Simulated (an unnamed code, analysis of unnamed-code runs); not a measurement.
# A hop of F in TlF3 (Pnma), charge 0, part 3 of 5

How high is the barrier when F changes place in TlF3 (Pnma)? The case: V_F hop (2.6 Å), charge 0, in a cell of 64 host atoms with 1 F taken out.

unnamed code; plane-wave PAW DFT, PBEsol; nudged elastic band between two relaxed defect structures.

So far: The structure; Relaxation of the start point, charge 0; Relaxation of the end point, charge 0.

**4. Nudged elastic band, charge 0**

5 movable images are laid between the ends on a pair-potential path, which keeps atoms from colliding in the first guess. Each image feels the true force across the path and a spring force along it. The highest image is set to climb to the top of the path.

This step: plane-wave PAW DFT, PBEsol; nudged elastic band between two relaxed defect structures.

Contents of q0_M1.neb/input.yaml:

```yaml
crystal:
  lattice:
    - [-5.86865202, 7.07798335, 4.89000727]
    - [5.86865202, -7.07798335, 4.89000727]
    - [5.86865202, 7.07798335, -4.89000727]
  atoms:
    - { symbol: Tl, position: [0.34971568, 0.28012645, 0.69813125] }
    - { symbol: Tl, position: [0.36054253, 0.79980876, 0.19039904] }
    - { symbol: Tl, position: [0.83553219, 0.28171298, 0.18373133] }
    - { symbol: Tl, position: [0.85797782, 0.79988613, 0.68780252] }
    - { symbol: Tl, position: [0.35634223, 0.16600893, 0.05946658] }
    - { symbol: Tl, position: [0.37486154, 0.69466068, 0.56468094] }
    - { symbol: Tl, position: [0.8533605, 0.164751, 0.55948649] }
    - { symbol: Tl, position: [0.84978691, 0.65888017, 0.05789384] }
    - { symbol: Tl, position: [0.13906993, 0.33570271, 0.94456356] }
    - { symbol: Tl, position: [0.14014088, 0.82887882, 0.43538859] }
    - { symbol: Tl, position: [0.63971241, 0.33582832, 0.44642309] }
    - { symbol: Tl, position: [0.64128188, 0.82886449, 0.93516305] }
    - { symbol: Tl, position: [0.12978033, 0.17806595, 0.2948831] }
    - { symbol: Tl, position: [0.14172898, 0.70381226, 0.80920094] }
    - { symbol: Tl, position: [0.65231315, 0.21204472, 0.81179712] }
    - { symbol: Tl, position: [0.6447306, 0.70483445, 0.30879383] }
    - { symbol: F, position: [0.37946689, 0.24798884, 0.29619259] }
    - { symbol: F, position: [0.38310098, 0.74825817, 0.79298184] }
    - { symbol: F, position: [0.89120247, 0.25754641, 0.80133818] }
    - { symbol: F, position: [0.88817873, 0.7519678, 0.29695868] }
    - { symbol: F, position: [0.20340538, 0.10335247, 0.45576824] }
    - { symbol: F, position: [0.20142233, 0.58865247, 0.95743016] }
    - { symbol: F, position: [0.70011134, 0.08135272, 0.94554187] }
    - { symbol: F, position: [0.70496625, 0.58808567, 0.45234176] }
    - { symbol: F, position: [0.15877104, 0.41115631, 0.4262233] }
    - { symbol: F, position: [0.11657475, 0.91312107, 0.86127776] }
    - { symbol: F, position: [0.61101942, 0.40928347, 0.86192576] }
    - { symbol: F, position: [0.61415396, 0.91211187, 0.36285056] }
    - { symbol: F, position: [0.29517973, 0.25104469, 0.89273773] }
    - { symbol: F, position: [0.29860983, 0.74748984, 0.3851254] }
    - { symbol: F, position: [0.79585946, 0.25213263, 0.38594955] }
    - { symbol: F, position: [0.79389682, 0.7486141, 0.87926662] }
    - { symbol: F, position: [0.44740483, 0.09163338, 0.89047049] }
    - { symbol: F, position: [0.44791648, 0.5880686, 0.39645946] }
    - { symbol: F, position: [0.93535595, 0.07566643, 0.38950889] }
    - { symbol: F, position: [0.93734041, 0.57886707, 0.89157325] }
    - { symbol: F, position: [0.44022208, 0.04997998, 0.35855442] }
    - { symbol: F, position: [0.43608324, 0.54363231, 0.84436168] }
    - { symbol: F, position: [0.93797496, 0.04911166, 0.85688268] }
    - { symbol: F, position: [0.94552869, 0.5438329, 0.35653404] }
    - { symbol: F, position: [0.05389353, 0.44854274, 0.64867165] }
    - { symbol: F, position: [0.05759385, 0.93481319, 0.12618757] }
    - { symbol: F, position: [0.56177261, 0.45249643, 0.14127292] }
    - { symbol: F, position: [0.5805772, 0.96936386, 0.637567] }
    - { symbol: F, position: [0.05618609, 0.40799771, 0.12296659] }
    - { symbol: F, position: [0.06540801, 0.92489174, 0.60738496] }
    - { symbol: F, position: [0.53264062, 0.40940913, 0.60015663] }
    - { symbol: F, position: [0.56337412, 0.92112822, 0.10621485] }
    - { symbol: F, position: [0.19907109, 0.24576121, 0.11357536] }
    - { symbol: F, position: [0.20200798, 0.75151193, 0.61413172] }
    - { symbol: F, position: [0.70518045, 0.2581057, 0.61718186] }
    - { symbol: F, position: [0.70196391, 0.74858278, 0.11139635] }
    - { symbol: F, position: [0.38377348, 0.07870155, 0.62520274] }
    - { symbol: F, position: [0.38418205, 0.5872795, 0.13500546] }
    - { symbol: F, position: [0.88761148, 0.09263859, 0.14028488] }
    - { symbol: F, position: [0.88025775, 0.58825005, 0.63733866] }
    - { symbol: F, position: [0.30013345, 0.91255856, 0.04374564] }
    - { symbol: F, position: [0.7968845, 0.41134734, 0.04950941] }
    - { symbol: F, position: [0.79851319, 0.91254243, 0.54653353] }
    - { symbol: F, position: [0.11806777, 0.25285456, 0.70531606] }
    - { symbol: F, position: [0.11781026, 0.74999163, 0.20377206] }
    - { symbol: F, position: [0.6076439, 0.24950067, 0.20560007] }
    - { symbol: F, position: [0.6071556, 0.74503679, 0.69568774] }
basis:
  ecutwfc: 420
  xc_grid: 2
hamiltonian:
  xc: pbesol
kpoints:
  mp_grid: { grid: [1, 1, 1] }
magnetization:
  spin_polarized: true
  initial_magnetization: 1
  spin_locking: { lock_magnetization: hard }
scf:
  occupations: { method: fixed }
  max_iter: 80
output:
  forces: true
neb:
  images: 5
  f_tol: 0.03
  climbing: true
  initial_path: idpp
  max_iterations: 45
  order_check: true
  final_atoms:
    - { symbol: Tl, position: [0.37051339, 0.32252663, 0.70387298] }
    - { symbol: Tl, position: [0.35856882, 0.79665192, 0.18944257] }
[... 10 atom lines left out ...]
    - { symbol: Tl, position: [0.15053518, 0.22034511, 0.30054138] }
[... 3 atom lines left out ...]
    - { symbol: F, position: [0.38218774, 0.24759902, 0.29336858] }
[... 3 atom lines left out ...]
    - { symbol: F, position: [0.29679581, 0.3971431, 0.54287151] }
[... 3 atom lines left out ...]
    - { symbol: F, position: [0.11644332, 0.42174966, 0.37342274] }
[... 9 atom lines left out ...]
    - { symbol: F, position: [0.96757816, 0.09106946, 0.39849077] }
[... 2 atom lines left out ...]
    - { symbol: F, position: [0.44273791, 0.56578445, 0.87248342] }
[... 3 atom lines left out ...]
    - { symbol: F, position: [0.06420839, 0.95688248, 0.15432926] }
[... 3 atom lines left out ...]
    - { symbol: F, position: [0.05234136, 0.91237468, 0.60227168] }
    - { symbol: F, position: [0.56496386, 0.42495622, 0.60918673] }
[... 5 atom lines left out ...]
    - { symbol: F, position: [0.34118095, 0.0892828, 0.57219414] }
[... 6 atom lines left out ...]
    - { symbol: F, position: [0.12078959, 0.25249398, 0.70245827] }
[... 2 atom lines left out ...]
    - { symbol: F, position: [0.61205505, 0.7485449, 0.70171006] }
```

Launch:

```bash
> dft run input.yaml --threads 8 --pin off --max-ram 14131MiB --backend cpu --events-out ev --progress --plain --runs-dir out
```

Numbers of over 12 decimals in the logs are rounded to 6 here.

The program printed:

```text
[...]
Warning: neb: disabling space-group detection — the band's intermediate images generally break the endpoint symmetry, so no spatial operation reduces the k-mesh or symmetrises the density, except that a semilocal band can use its path's symmetry ahead of [...]
[...]
parallel-image band execution: 5 concurrent image workers
NEB image 0
Crystal: 63 atoms, lattice volume = 812.489 Å³
Basis set: ecut = 420 eV, 15917 PW (Γ), exchange–correlation on 144×144×144 points (8 copies of the dense FFT grid, shifted against one another)
Bands: 332, of which v1, the nominal top of the filled ones, is band 269 counted from 1 (268 counted from 0)
Symmetry: 1 space group operations
k-points: 1
[...]
Starting moments: Σ|m| = 1 μB on 63 of 63 sites
[...]
SCF iter   1: F=—  HF=-218379.190717 eV  |F-HF|=—  |Δ(HF+E_count)|=         —  Δρ=7.26e-2 (↑7.17e-2 ↓7.26e-2)  dr2=1.38e2  dr2_m=2.69e-2  M=1.000 μB ∫|m|=1.027 μB  β_m=0.30  ethr=3.10e-3  ⟨swp⟩=5.0  Hψ=1978  notcnv=0  defer=114
[...]
SCF iter  14: F=-218332.624274 eV  HF=-218332.624274 eV  |F-HF|=8.09e-9  |Δ(HF+E_count)|=   5.15e-9  Δρ=6.87e-7 (↑6.81e-7 ↓6.87e-7)  dr2=1.56e-8  dr2_m=2.92e-12  M=1.000 μB ∫|m|=1.117 μB  ethr=1.86e-11  ⟨swp⟩=3.0  Hψ=1574  notcnv=0
SCF 1 converged in 14 iterations: F = -218332.624274 eV  dr2 = 1.56e-8
[...]
NSCF: frozen V_eff on 1 k-points
NEB image 6
SCF iter   1: F=—  HF=-218379.189946 eV  |F-HF|=—  |Δ(HF+E_count)|=         —  Δρ=7.26e-2 (↑7.17e-2 ↓7.26e-2)  dr2=1.38e2  dr2_m=2.69e-2  M=1.000 μB ∫|m|=1.027 μB  β_m=0.30  ethr=3.10e-3  ⟨swp⟩=5.0  Hψ=1978  notcnv=0  defer=114
[...]
SCF iter  14: F=-218332.624325 eV  HF=-218332.624325 eV  |F-HF|=7.92e-9  |Δ(HF+E_count)|=   6.23e-9  Δρ=6.90e-7 (↑6.82e-7 ↓6.90e-7)  dr2=1.57e-8  dr2_m=2.96e-12  M=1.000 μB ∫|m|=1.117 μB  ethr=1.86e-11  ⟨swp⟩=3.0  Hψ=1574  notcnv=0
SCF 2 converged in 14 iterations: F = -218332.624325 eV  dr2 = 1.57e-8
[...]
NEB end point (image 0): max|allowed force component| = 1.079e-2 eV/Å (the criterion of neb.relax_end_points is 1.000e-2)
NEB end point (image 6): max|allowed force component| = 1.025e-2 eV/Å (the criterion of neb.relax_end_points is 1.000e-2)
NEB image 1
SCF iter   1: F=—  HF=-218378.981433 eV  |F-HF|=—  |Δ(HF+E_count)|=         —  Δρ=7.37e-2 (↑7.16e-2 ↓7.37e-2)  dr2=1.41e2  dr2_m=3.71e-1  M=1.000 μB ∫|m|=1.034 μB  β_m=0.30  ethr=3.10e-3  ⟨swp⟩=5.0  Hψ=1976  notcnv=0  defer=118
[...]
SCF iter  14: F=-218332.498969 eV  HF=-218332.498969 eV  |F-HF|=2.40e-8  |Δ(HF+E_count)|=   2.26e-7  Δρ=1.15e-6 (↑1.13e-6 ↓1.15e-6)  dr2=4.55e-8  dr2_m=4.75e-11  M=1.000 μB ∫|m|=1.117 μB  ethr=1.86e-11  ⟨swp⟩=3.0  Hψ=1744  notcnv=0
SCF 3 converged in 14 iterations: F = -218332.498969 eV  dr2 = 4.55e-8
NEB image 2
[...]
SCF iter   1: F=—  HF=-218378.833113 eV  |F-HF|=—  |Δ(HF+E_count)|=         —  Δρ=7.48e-2 (↑7.15e-2 ↓7.48e-2)  dr2=1.42e2  dr2_m=7.01e-1  M=1.000 μB ∫|m|=1.089 μB  β_m=0.30  ethr=3.10e-3  ⟨swp⟩=5.0  Hψ=1978  notcnv=0  defer=116
[...]
SCF iter  14: F=-218332.296999 eV  HF=-218332.296999 eV  |F-HF|=3.09e-8  |Δ(HF+E_count)|=   1.79e-7  Δρ=1.08e-6 (↑1.05e-6 ↓1.08e-6)  dr2=4.50e-8  dr2_m=4.67e-11  M=1.000 μB ∫|m|=1.117 μB  ethr=1.86e-11  ⟨swp⟩=3.0  Hψ=1654  notcnv=0
SCF 4 converged in 14 iterations: F = -218332.296999 eV  dr2 = 4.50e-8
NEB image 3
SCF iter   1: F=—  HF=-218378.758689 eV  |F-HF|=—  |Δ(HF+E_count)|=         —  Δρ=7.47e-2 (↑7.15e-2 ↓7.47e-2)  dr2=1.42e2  dr2_m=6.69e-1  M=1.000 μB ∫|m|=1.082 μB  β_m=0.30  ethr=3.10e-3  ⟨swp⟩=5.0  Hψ=1977  notcnv=0  defer=118
[...]
SCF iter  14: F=-218332.213943 eV  HF=-218332.213943 eV  |F-HF|=2.26e-8  |Δ(HF+E_count)|=   1.17e-7  Δρ=1.03e-6 (↑9.98e-7 ↓1.03e-6)  dr2=3.91e-8  dr2_m=4.62e-11  M=1.000 μB ∫|m|=1.117 μB  ethr=1.86e-11  ⟨swp⟩=3.0  Hψ=1654  notcnv=0
SCF 5 converged in 14 iterations: F = -218332.213943 eV  dr2 = 3.91e-8
NEB image 4
SCF iter   1: F=—  HF=-218378.816052 eV  |F-HF|=—  |Δ(HF+E_count)|=         —  Δρ=7.41e-2 (↑7.15e-2 ↓7.41e-2)  dr2=1.41e2  dr2_m=5.15e-1  M=1.000 μB ∫|m|=1.060 μB  β_m=0.30  ethr=3.10e-3  ⟨swp⟩=5.0  Hψ=1976  notcnv=0  defer=118
[...]
SCF iter  14: F=-218332.310929 eV  HF=-218332.310929 eV  |F-HF|=2.74e-8  |Δ(HF+E_count)|=   1.85e-7  Δρ=1.09e-6 (↑1.07e-6 ↓1.09e-6)  dr2=4.39e-8  dr2_m=5.08e-11  M=1.000 μB ∫|m|=1.117 μB  ethr=1.86e-11  ⟨swp⟩=3.0  Hψ=1652  notcnv=0
SCF 6 converged in 14 iterations: F = -218332.310929 eV  dr2 = 4.39e-8
NEB image 5
SCF iter   1: F=—  HF=-218378.982530 eV  |F-HF|=—  |Δ(HF+E_count)|=         —  Δρ=7.26e-2 (↑7.16e-2 ↓7.26e-2)  dr2=1.38e2  dr2_m=5.77e-2  M=1.000 μB ∫|m|=1.026 μB  β_m=0.30  ethr=3.10e-3  ⟨swp⟩=5.0  Hψ=1974  notcnv=0  defer=118
[...]
SCF iter  13: F=-218332.499553 eV  HF=-218332.499553 eV  |F-HF|=1.96e-8  |Δ(HF+E_count)|=   2.18e-7  Δρ=1.71e-6 (↑1.65e-6 ↓1.71e-6)  dr2=8.35e-8  dr2_m=1.55e-10  M=1.000 μB ∫|m|=1.117 μB  ethr=1.86e-11  ⟨swp⟩=2.0  Hψ=2294  notcnv=0
SCF 7 converged in 13 iterations: F = -218332.499553 eV  dr2 = 8.35e-8
NEB iter   1: max|band force component| = 6.096e-1 eV/Å  barrier→ = 0.4103 eV  barrier← = 0.4104 eV  Δτ_max = 0.1385 Å  (97 SCF iters)
  M     (μB):  +1.0000  +1.0000  +1.0000  +1.0000  +1.0000  +1.0000  +1.0000
  M_abs (μB):   1.0619   1.0618   1.0617   1.0617   1.0617   1.0618   1.0619
NEB image 1
[...]
Starting moments: Σ|m| = 1 μB on 63 of 63 sites; this step starts from the density that it was given
[...]
iter 1 solved again at ethr=2.04e-5 eV; its pass at ethr=3.10e-3 eV (dr2=1.09e-1 eV) is discarded
[...]
SCF iter   9: F=-218332.556521 eV  HF=-218332.556521 eV  |F-HF|=9.66e-9  |Δ(HF+E_count)|=   7.58e-8  Δρ=1.71e-6 (↑1.69e-6 ↓1.71e-6)  dr2=6.80e-8  dr2_m=6.24e-11  M=1.000 μB ∫|m|=1.117 μB  ethr=1.86e-11  ⟨swp⟩=2.0  Hψ=2066  notcnv=0
SCF 8 converged in 9 iterations: F = -218332.556521 eV  dr2 = 6.80e-8
NEB image 2
[...]
SCF iter  10: F=-218332.433434 eV  HF=-218332.433434 eV  |F-HF|=2.57e-8  |Δ(HF+E_count)|=   7.08e-8  Δρ=1.43e-6 (↑1.41e-6 ↓1.43e-6)  dr2=4.32e-8  dr2_m=1.22e-11  M=1.000 μB ∫|m|=1.117 μB  ethr=1.86e-11  ⟨swp⟩=3.0  Hψ=1654  notcnv=0
SCF 9 converged in 10 iterations: F = -218332.433434 eV  dr2 = 4.32e-8
NEB image 3
[...]
SCF 60 converged in 9 iterations: F = -218332.418591 eV  dr2 = 7.46e-8
NEB point between images 4 and 5
[...]
SCF iter   9: F=-218332.517875 eV  HF=-218332.517875 eV  |F-HF|=1.11e-7  |Δ(HF+E_count)|=   1.18e-7  Δρ=1.81e-6 (↑1.74e-6 ↓1.81e-6)  dr2=9.63e-8  dr2_m=1.28e-10  M=1.000 μB ∫|m|=1.117 μB  ethr=1.86e-11  ⟨swp⟩=2.0  Hψ=2302  notcnv=0
SCF 61 converged in 9 iterations: F = -218332.517875 eV  dr2 = 9.63e-8
NEB point between images 5 and 6
[...]
SCF iter   9: F=-218332.606827 eV  HF=-218332.606827 eV  |F-HF|=3.51e-8  |Δ(HF+E_count)|=   8.12e-8  Δρ=2.01e-6 (↑1.97e-6 ↓2.01e-6)  dr2=9.10e-8  dr2_m=9.36e-11  M=1.000 μB ∫|m|=1.117 μB  ethr=1.86e-11  ⟨swp⟩=2.0  Hψ=2304  notcnv=0
SCF 62 converged in 9 iterations: F = -218332.606827 eV  dr2 = 9.10e-8
NEB iter   7: max|band force component| = 1.774e-2 eV/Å  barrier→ = 0.2230 eV  barrier← = 0.2230 eV  CI = image 3  Δτ_max = 0.0000 Å  (277 SCF iters)
  M     (μB):  +1.0000  +1.0000  +1.0000  +1.0000  +1.0000  +1.0000  +1.0000
  M_abs (μB):   1.0619   1.0619   1.0621   1.0618   1.0621   1.0619   1.0619
SCF converged after 7 iterations
[...]
Magnetization: 1.0000 μB (269.0000 up, 268.0000 down)
Absolute magnetization: 1.0618 μB (∫|ρ↑−ρ↓|, with the PAW one-centre terms)
[...]
Per-site moments (μB) at R_I (Å): [(0.010457, 0.880717), (0.011172, 0.878812), (0.010540, 0.883385), [... 60 left out ...]
Free energy (F): -218332.401307 eV
[...]
Internal energy: -218332.401307 eV  (E = F + TS)
E sigma→0 (E₀):  -218332.401307 eV
Fermi energy:    5.485135 (↑ 5.485135, ↓ 4.374908) eV
[...]
--- Forces (eV/Å), atoms counted from 1 ---
  atom   1  Tl     0.00027046    -0.00914266    -0.00350677
  atom   2  Tl     0.01142844    -0.00643828    -0.00463076
  [... 10 atoms left out ...]
  atom  13  Tl     0.00302639     0.00166998    -0.00323077
  [... 3 atoms left out ...]
  atom  17  F      0.00509117     0.00299492    -0.00245645
  [... 3 atoms left out ...]
  atom  21  F      0.00347101     0.00229166    -0.00136325
  [... 3 atoms left out ...]
  atom  25  F     -0.00089172     0.00083087     0.00369686
  [... 9 atoms left out ...]
  atom  35  F     -0.00487011    -0.00045533     0.00277822
  [... 2 atoms left out ...]
  atom  38  F      0.00029040     0.00405452     0.00316293
  [... 8 atoms left out ...]
  atom  47  F      0.00150867     0.00191638    -0.00004389
  [... 5 atoms left out ...]
  atom  53  F      0.00170240    -0.00040184    -0.00368063
  [... 6 atoms left out ...]
  atom  60  F     -0.00309263     0.00373136     0.00311542
  [... 3 atoms left out ...]
  max |Σ_I F_I| component: 8.22e-6 eV/Å
--- Band table (eV) ---
[...]
this run last wrote the band of iteration 7 to <dir>
--- NEB band (7 images, 7 band iterations, 573 SCF iterations, 42 more in tests of the images' electronic states and relaxations of end points) ---
  forward barrier  = 0.222967 eV
  backward barrier = 0.223018 eV
  climbing image's point = a first-order saddle point (lowest curvatures found: -0.56 and 0.62 eV/Å²)
  energies are F+E_penalty+E_count in eV, relative to image 0
  image     s (Å)  Δ vs image 0  max|band force component| (eV/Å)     M (μB)  M_abs (μB)
      0    0.0000      0.000000                                 —    +1.0000      1.0619
      1    0.5003      0.054402                          1.218e-2    +1.0000      1.0619
      2    1.0005      0.162341                          1.523e-2    +1.0000      1.0621
  *   3    1.5006      0.222967                          1.774e-2    +1.0000      1.0618
      4    2.0010      0.161330                          1.557e-2    +1.0000      1.0621
      5    2.5014      0.053677                          1.316e-2    +1.0000      1.0619
      6    3.0019     -0.000051                                 —    +1.0000      1.0619
  saddle-point geometry (image 3):
  cell:  # Å, volume = 812.4888 Å³
    - [-5.86865202, 7.07798335, 4.89000727]
    - [5.86865202, -7.07798335, 4.89000727]
    - [5.86865202, 7.07798335, -4.89000727]
  atoms:
    - { symbol: Tl, position: [0.366739, 0.301442, 0.709205] }
    - { symbol: Tl, position: [0.361563, 0.800567, 0.190471] }
    - { symbol: Tl, position: [0.837527, 0.281238, 0.183943] }
    - { symbol: Tl, position: [0.857748, 0.796924, 0.688704] }
    - { symbol: Tl, position: [0.360688, 0.165857, 0.055524] }
    - { symbol: Tl, position: [0.369476, 0.687762, 0.561949] }
    - { symbol: Tl, position: [0.858781, 0.164605, 0.556141] }
    - { symbol: Tl, position: [0.856971, 0.667477, 0.064479] }
    - { symbol: Tl, position: [0.139598, 0.334797, 0.943455] }
    - { symbol: Tl, position: [0.130705, 0.812596, 0.436691] }
    - { symbol: Tl, position: [0.642032, 0.335965, 0.442816] }
    - { symbol: Tl, position: [0.643421, 0.832792, 0.934182] }
    - { symbol: Tl, position: [0.133540, 0.198934, 0.289425] }
    - { symbol: Tl, position: [0.139006, 0.700147, 0.808360] }
    - { symbol: Tl, position: [0.662515, 0.219066, 0.814753] }
    - { symbol: Tl, position: [0.642428, 0.703721, 0.309882] }
    - { symbol: F, position: [0.381766, 0.247541, 0.287860] }
    - { symbol: F, position: [0.381393, 0.747651, 0.790550] }
    - { symbol: F, position: [0.892416, 0.255823, 0.798713] }
    - { symbol: F, position: [0.896267, 0.760780, 0.304485] }
    - { symbol: F, position: [0.250067, 0.250511, 0.499466] }
    - { symbol: F, position: [0.199774, 0.589476, 0.958373] }
    - { symbol: F, position: [0.699061, 0.083567, 0.944947] }
    - { symbol: F, position: [0.706178, 0.589590, 0.452701] }
    - { symbol: F, position: [0.133295, 0.419851, 0.398643] }
    - { symbol: F, position: [0.117624, 0.914063, 0.862190] }
    - { symbol: F, position: [0.614070, 0.410864, 0.866692] }
    - { symbol: F, position: [0.610389, 0.908931, 0.363542] }
    - { symbol: F, position: [0.300601, 0.253075, 0.892824] }
    - { symbol: F, position: [0.297316, 0.744888, 0.383665] }
    - { symbol: F, position: [0.792388, 0.246136, 0.383010] }
    - { symbol: F, position: [0.797315, 0.752474, 0.884105] }
    - { symbol: F, position: [0.446482, 0.093501, 0.879718] }
    - { symbol: F, position: [0.439558, 0.575341, 0.395131] }
    - { symbol: F, position: [0.931356, 0.072660, 0.380744] }
    - { symbol: F, position: [0.935193, 0.578527, 0.892153] }
    - { symbol: F, position: [0.440449, 0.051420, 0.353866] }
    - { symbol: F, position: [0.436979, 0.554470, 0.858099] }
    - { symbol: F, position: [0.934022, 0.045380, 0.854303] }
    - { symbol: F, position: [0.930583, 0.534620, 0.358939] }
    - { symbol: F, position: [0.059759, 0.449189, 0.644739] }
    - { symbol: F, position: [0.062674, 0.945768, 0.139858] }
    - { symbol: F, position: [0.566111, 0.455169, 0.144371] }
    - { symbol: F, position: [0.569616, 0.965798, 0.639765] }
    - { symbol: F, position: [0.053595, 0.407121, 0.118989] }
    - { symbol: F, position: [0.060746, 0.925206, 0.603507] }
    - { symbol: F, position: [0.568540, 0.427315, 0.617670] }
    - { symbol: F, position: [0.565391, 0.922043, 0.106522] }
    - { symbol: F, position: [0.199611, 0.247550, 0.105784] }
    - { symbol: F, position: [0.202847, 0.755570, 0.615025] }
    - { symbol: F, position: [0.708074, 0.254215, 0.615545] }
    - { symbol: F, position: [0.702713, 0.747505, 0.114103] }
    - { symbol: F, position: [0.366977, 0.080551, 0.599962] }
    - { symbol: F, position: [0.382728, 0.586502, 0.136423] }
    - { symbol: F, position: [0.886400, 0.089730, 0.131963] }
    - { symbol: F, position: [0.889874, 0.591672, 0.635290] }
    - { symbol: F, position: [0.300738, 0.911261, 0.040463] }
    - { symbol: F, position: [0.801101, 0.416845, 0.053784] }
    - { symbol: F, position: [0.793948, 0.910693, 0.546043] }
    - { symbol: F, position: [0.118004, 0.252708, 0.710781] }
    - { symbol: F, position: [0.118983, 0.753236, 0.208197] }
    - { symbol: F, position: [0.607763, 0.244808, 0.200243] }
    - { symbol: F, position: [0.603835, 0.739627, 0.694243] }
```

It took 9.2 min on 8 threads of Arm Neoverse V2, shared host; peak memory 7 GiB; 57 min of CPU time.

The column dr2 measures how far the density is from self-consistency, as an energy; F and HF (Harris–Foulkes) agree once it is small.

The path, image by image:

```tsv
image	path (Å)	energy (eV)	F21: x, y, z (Å)
0	0.000	0.0000	2.088, 3.934, -0.729
1	0.500	0.0544	2.299, 3.817, -0.542
2	1.000	0.1623	2.592, 3.678, -0.282
3	1.501	0.2230	2.934, 3.532, 0.005
4	2.001	0.1613	3.274, 3.386, 0.294
5	2.501	0.0537	3.566, 3.247, 0.554
6	3.002	-0.0001	3.775, 3.132, 0.739
```

This step gave:

```
free energy                           : -218332.4013 eV
total moment                          : 1 μB
integral of the absolute spin density : 1.062 μB
spin contamination                    : 1.27e-4
barrier forward                       : 0.2230 eV
barrier backward                      : 0.2230 eV
end less start                        : -5.13e-5 eV
hop length                            : 2.376 Å
```

Track of the atom that was set to move:

```tsv
image	x (Å)	y (Å)	z (Å)	nearest neighbour	distance (Å)
0	2.088	3.934	-0.729	Tl	2.229
1	2.299	3.817	-0.542	Tl	2.182
2	2.592	3.678	-0.282	Tl	2.143
3	2.934	3.532	0.005	Tl	2.134
4	3.274	3.386	0.294	Tl	2.143
5	3.566	3.247	0.554	Tl	2.182
6	3.775	3.132	0.739	Tl	2.229
```

The band met its tolerance of 0.03 eV/Å after 7 iterations, with image 3 on top (the start counts as 0). F21, which moves farthest between the ends, has 3 Tl at 2.23 to 2.47 Å nearest at the start and 2 Tl at 2.13 Å at the top.

(Continued in part 4 of 5.)

[Logs are printed without paths, hosts, clocks, repeated set-up lines and the standing remarks that a program may print on its own settings, such as how far it seeks lower states.]

[Hosts, paths, dates, database ids (printed as entryN), source tags and the programs' standing remarks are cut or masked in the printed files.]
